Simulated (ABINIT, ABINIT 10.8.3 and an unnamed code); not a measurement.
# Do two plane-wave codes agree on GeS (Pnma)?

Wanted: a cross-check of GW on GeS (Pnma) between programs and kinds of potentials.

Main program and level: ABINIT 10.8.3 and the unnamed code; PBE and many-body steps on it, plane waves.

This is a report of a sequence of runs, with most program output left out.

## (1) The structure

It takes space group Pnma (No. 62, orthorhombic). Conventional cell: a = 10.481 Å, b = 3.646 Å, c = 4.299 Å, α = 90.00°, β = 90.00°, γ = 90.00°. Ge has 3 S at 2.44 to 2.45 Å nearest. S has 3 Ge at 2.44 to 2.45 Å nearest. Farther neighbours and most contacts between anions are not listed.

The cell and positions come from the Crystallography Open Database and are kept as given unless a step says otherwise.

## (2) Empty states on the mesh, 1×4×4 mesh, 211 bands

This step: ABINIT 10.8.3; DFT, PBE, plane waves, norm-conserving pseudopotentials.

The sums over transitions need many empty states on a uniform mesh; this step solves for them.

File run.abi:

```
acell 3*1.0 Angstrom
rprim 
  10.481000000000 0.000000000000 0.000000000000
  0.000000000000 3.646000000000 0.000000000000
  0.000000000000 0.000000000000 4.299000000000
ntypat 2
znucl 32 16
natom 8
typat 1 1 1 1 2 2 2 2
xred 
  0.122100000000 0.250000000000 0.127700000000
  0.377900000000 0.750000000000 0.627700000000
  0.622100000000 0.250000000000 0.372300000000
  0.877900000000 0.750000000000 0.872300000000
  0.849500000000 0.250000000000 0.502300000000
  0.650500000000 0.750000000000 0.002300000000
  0.349500000000 0.250000000000 0.997700000000
  0.150500000000 0.750000000000 0.497700000000
pp_dirpath "pseudos"
pseudos "Ge.upf, S.upf"
ecut 56
ngkpt 1 4 4
nshiftk 1
shiftk 0 0 0
kptopt 1
chksymbreak 0
iscf -2
irdden 1
istwfk *1
nband 211
nbdbuf 18
tolwfr 1e-09
nstep 60
prtvol 0
indata_prefix "in"
outdata_prefix "out"
tmpdata_prefix "tmp"
```

The run is started by

```sh
> OMP_NUM_THREADS=1 mpirun -n 8 abinit run.abi > log
```

8 MPI ranks of AMD EPYC 9R45, shared host.

This step gave:

```yaml
gap: 1.130 eV
k_of_the_valence_top: 0, 0, 0
k_of_the_conduction_bottom: 0, 0, 0
least_direct_gap: 1.130 eV
k_points_computed: 9
lowest_point_of_the_top_converged_band_above_the_valence_top: 42.83 eV
```

On this mesh the gap is 1.130 eV.

The density comes from a self-consistent run that is not shown.

## (3) Screening, 1×4×4 mesh, 111 bands, screening to 114.3 eV

The RPA dielectric matrix is built and inverted for each q.

This step: RPA screening on PBE, plane waves, norm-conserving pseudopotentials.

run.abi: that of step 2 with these lines changed.

```diff
@@ -26,10 +26,11 @@
 chksymbreak 0
-iscf -2
-irdden 1
 istwfk *1
-nband 211
-nbdbuf 18
-tolwfr 1e-09
-nstep 60
-prtvol 0
+occopt 1
+irdwfk 1
+optdriver 3
+nband 111
+ecuteps 4.2
+inclvkb 2
+awtr 1
+symchi 1
 indata_prefix "in"
```

Hardware: 8 MPI ranks.

Numbers from this step:

| Item | Value |
| --- | --- |
| ε∞ with local fields, on this mesh, along the program's q direction | 11.76 |
| the same without local fields | 13.66 |
| plasma frequency | 30.66 eV |
| plane waves in the screening matrix | 455 |

Local fields lower ε∞ by 14 %. On a Γ-centred mesh this coarse the value itself is usually too large, while a short band sum pulls it down.

## (4) ABINIT, norm-conserving, Godby-Needs plasmon pole

The self-energy is evaluated for the states that the input lists, and the levels follow from it, in one-shot runs by the linearised quasiparticle equation.

This step: G0W0 on PBE, plane waves, norm-conserving pseudopotentials.

run.abi: that of step 3 with these lines changed.

```diff
@@ -29,8 +29,15 @@
 irdwfk 1
-optdriver 3
+optdriver 4
 nband 111
+gwcalctyp 0
+ecutsigx 56
+symsigma 1
+nkptgw 1
+kptgw 
+  0.0000000000 0.0000000000 0.0000000000
+bdgw 
+  55 58
 ecuteps 4.2
-inclvkb 2
-awtr 1
-symchi 1
+irdscr 1
+ppmodel 1
 indata_prefix "in"
```

Numbers from this step:

* G0W0 gap on the points computed: 1.708 eV
* starting gap on the mesh: 1.130 eV
* k of the valence top: 0, 0, 0
* k of the conduction bottom: 0, 0, 0
* Z at the valence top: 0.778
* Z at the conduction bottom: 0.798
* least direct G0W0 gap on the computed points: 1.708 eV

The gap on the mesh goes from 1.13 eV to 1.71 eV, a correction of +0.58 eV.

## (5) the unnamed code, norm-conserving, Godby-Needs plasmon pole

This step: unnamed code; G0W0 on PBE, plane waves, norm-conserving pseudopotentials.

G0W0 replaces the xc potential by the self-energy, built once from these orbitals. Only a window of levels is corrected, while the sums run over the empty bands that the input names.

File input.yaml:

```yaml
crystal:
  lattice:
    - [10.481, 0.0, 0.0]
    - [0.0, 3.646, 0.0]
    - [0.0, 0.0, 4.299]
  atoms:
    - { symbol: Ge, position: [0.1221, 0.25, 0.1277] }
    - { symbol: Ge, position: [0.3779, 0.75, 0.6277] }
    - { symbol: Ge, position: [0.6221, 0.25, 0.3723] }
    - { symbol: Ge, position: [0.8779, 0.75, 0.8723] }
    - { symbol: S, position: [0.8495, 0.25, 0.5023] }
    - { symbol: S, position: [0.6505, 0.75, 0.0023] }
    - { symbol: S, position: [0.3495, 0.25, 0.9977] }
    - { symbol: S, position: [0.1505, 0.75, 0.4977] }
kpoints:
  mp_grid: { grid: [1, 4, 4] }
hamiltonian:
  xc: pbe
  pseudopotentials: { kind: nc, accuracy: stringent }
scf:
  occupations: { method: fixed }
gw:
  n_empty_bands: 55
  ecut_chi: 114.29
  qp_bands: [v2, c2]
  qp_kpoints: [[0.0, 0.0, 0.0]]
  screening: { model: godby_needs }
  pair_densities: pseudo
  plasmon_pole_fit_frequency: 30.6601
basis:
  ecutwfc: 1523.84
```

The run is started by

```sh
> dft run input.yaml --threads 8 --pin off --max-ram 14745MiB --backend cpu --events-out ev --progress --plain --runs-dir out
```

Run time: 9.2 s. Hardware: 8 threads; peak memory 2.9 GiB; 66 s of CPU time.

This step gave:

| Item | Value |
| --- | --- |
| G0W0 gap on the points computed | 1.616 eV |
| starting gap on the mesh | 1.109 eV |
| Z at the valence top | 0.7749 |
| Z at the conduction bottom | 0.7951 |
| k of the valence top | 0, 0, 0 |
| k of the conduction bottom | 0, 0, 0 |
| gap by the linearised equation | 1.620 eV |

Against G0W0 in ABINIT (1×4×4 mesh, 111 bands, screening to 114.3 eV, Godby-Needs plasmon pole), the gap moves by −0.092 eV.

## (6) the unnamed code, PAW, contour deformation

This step: G0W0 on PBE, plane waves, PAW.

input.yaml: that of step 5 with these lines changed.

```diff
@@ -18,3 +18,2 @@
   xc: pbe
-  pseudopotentials: { kind: nc, accuracy: stringent }
 scf:
@@ -26,6 +25,2 @@
   qp_kpoints: [[0.0, 0.0, 0.0]]
-  screening: { model: godby_needs }
-  pair_densities: pseudo
-  plasmon_pole_fit_frequency: 30.6601
-basis:
-  ecutwfc: 1523.84
+  screening: { model: contour_deformation }
```

Wall time 3 s (8 threads); peak memory 0.77 GiB.

This step gave:

* G0W0 gap on the points computed: 1.487 eV
* starting gap on the mesh: 1.105 eV
* Z at the valence top: 0.7488
* Z at the conduction bottom: 0.7704
* k of the valence top: 0, 0, 0
* k of the conduction bottom: 0, 0, 0
* gap by the linearised equation: 1.502 eV

Against G0W0 in ABINIT (1×4×4 mesh, 111 bands, screening to 114.3 eV, Godby-Needs plasmon pole), the gap moves by −0.221 eV.

## (7) the unnamed code, norm-conserving, contour deformation

This step: G0W0 on PBE, plane waves, norm-conserving pseudopotentials.

input.yaml: that of step 6 with these lines changed.

```diff
@@ -18,2 +18,3 @@
   xc: pbe
+  pseudopotentials: { kind: nc, accuracy: stringent }
 scf:
@@ -26 +27,4 @@
   screening: { model: contour_deformation }
+  pair_densities: pseudo
+basis:
+  ecutwfc: 1523.84
```

Elapsed: 10 s, on 8 threads; peak memory 2.9 GiB.

Numbers from this step:

```
G0W0 gap on the points computed : 1.622 eV
starting gap on the mesh        : 1.109 eV
k of the valence top            : 0, 0, 0
k of the conduction bottom      : 0, 0, 0
gap by the linearised equation  : 1.635 eV
```

Against G0W0 in the unnamed code (1×4×4 mesh, 95 bands, screening to 114.29 eV, contour deformation), the gap moves by +0.136 eV.

## (8) The runs together

Times are wall times on the hardware named with each run, good to a factor of about two.

```tsv
run	mesh	bands	screening cutoff (eV)	DFT gap (eV)	gap on the mesh (eV)	direct (eV)	ε∞ used	time
ABINIT, norm-conserving, Godby-Needs plasmon pole	1×4×4	111	114.3	1.130	1.708	1.708	11.76	-
unnamed code, norm-conserving, Godby-Needs plasmon pole	1×4×4	111	114.29	1.109	1.616	-	15.91	9.2 s
unnamed code, PAW, contour deformation	1×4×4	95	114.29	1.105	1.487	-	15.96	3 s
unnamed code, norm-conserving, contour deformation	1×4×4	111	114.29	1.109	1.622	-	15.91	10 s
```

## (9) What came out

```
ABINIT, norm-conserving, Godby-Needs plasmon pole : 1.708 eV
unnamed code, norm-conserving, Godby-Needs plasmon pole : 1.616 eV
unnamed code, PAW, contour deformation                  : 1.487 eV
unnamed code, norm-conserving, contour deformation      : 1.622 eV
known limits                                      : not at the basis limit; no spin-orbit coupling; coarse k mesh
```

**Reading.** The unnamed code, norm-conserving, Godby-Needs plasmon pole lies −0.092 eV from ABINIT, norm-conserving, Godby-Needs plasmon pole; the starts differ by −0.022 eV and the shifts by −0.071 eV. The unnamed code solves the quasiparticle equation for its root while ABINIT linearises it; linearised, the unnamed code gives 1.620 eV, −0.088 eV from ABINIT. The unnamed code, PAW, contour deformation lies −0.221 eV from ABINIT, norm-conserving, Godby-Needs plasmon pole; the starts differ by −0.025 eV and the shifts by −0.196 eV. The unnamed code solves the quasiparticle equation for its root while ABINIT linearises it; linearised, the unnamed code gives 1.502 eV, −0.206 eV from ABINIT. The unnamed code, norm-conserving, contour deformation lies −0.086 eV from ABINIT, norm-conserving, Godby-Needs plasmon pole; the starts differ by −0.022 eV and the shifts by −0.064 eV. The unnamed code solves the quasiparticle equation for its root while ABINIT linearises it; linearised, the unnamed code gives 1.635 eV, −0.073 eV from ABINIT. Rows with PAW differ in potentials and in the treatment of core-valence exchange; only pairs with norm-conserving files and the same frequency model test the programs themselves. The unnamed code builds its density on the GW mesh itself and its time holds the whole chain; ABINIT read a density from a denser mesh. Bands and cutoff are finite, so the gap is not at the basis limit. The miss can reach some tenths of an eV and take either sign; the mesh is an error of its own. In the G0W0 runs levels were corrected at 1 k point alone, so a gap called «on the mesh» is the least over those, and an edge elsewhere would be missed. The 1×4×4 mesh is coarse for this cell (its supercell is 10 Å along the shortest edge). The RPA ε∞ on it, from the PBE start, is 11.37, 12.15 and 24.20; such meshes misread the long-range screening, most where the gap is narrow. The many-body steps are scalar-relativistic: spin-orbit coupling is not in them.

[Paths, hosts, dates, memory and timing lines, banners, echoed tables and standing remarks are left out of the program output.]

[Logs are printed without paths, hosts, clocks, repeated set-up lines and the standing remarks that a program may print on its own settings, such as how far it seeks lower states.]

[Runs of the session that timed out or met a known fault of the program may be left out.]

[Hosts, paths, dates, database ids (printed as entryN), source tags and the programs' standing remarks are cut or masked in the printed files.]

[G0W0 gaps are taken among the corrected bands and points alone; a level outside them can change the order at an edge.]

[Where the unnamed code stands beside ABINIT at settings called matched, ABINIT's density can come from a denser mesh and the files from another edition; pairs whose starting gaps differed by over 0.03 eV were left out, so agreement reads better than it is.]
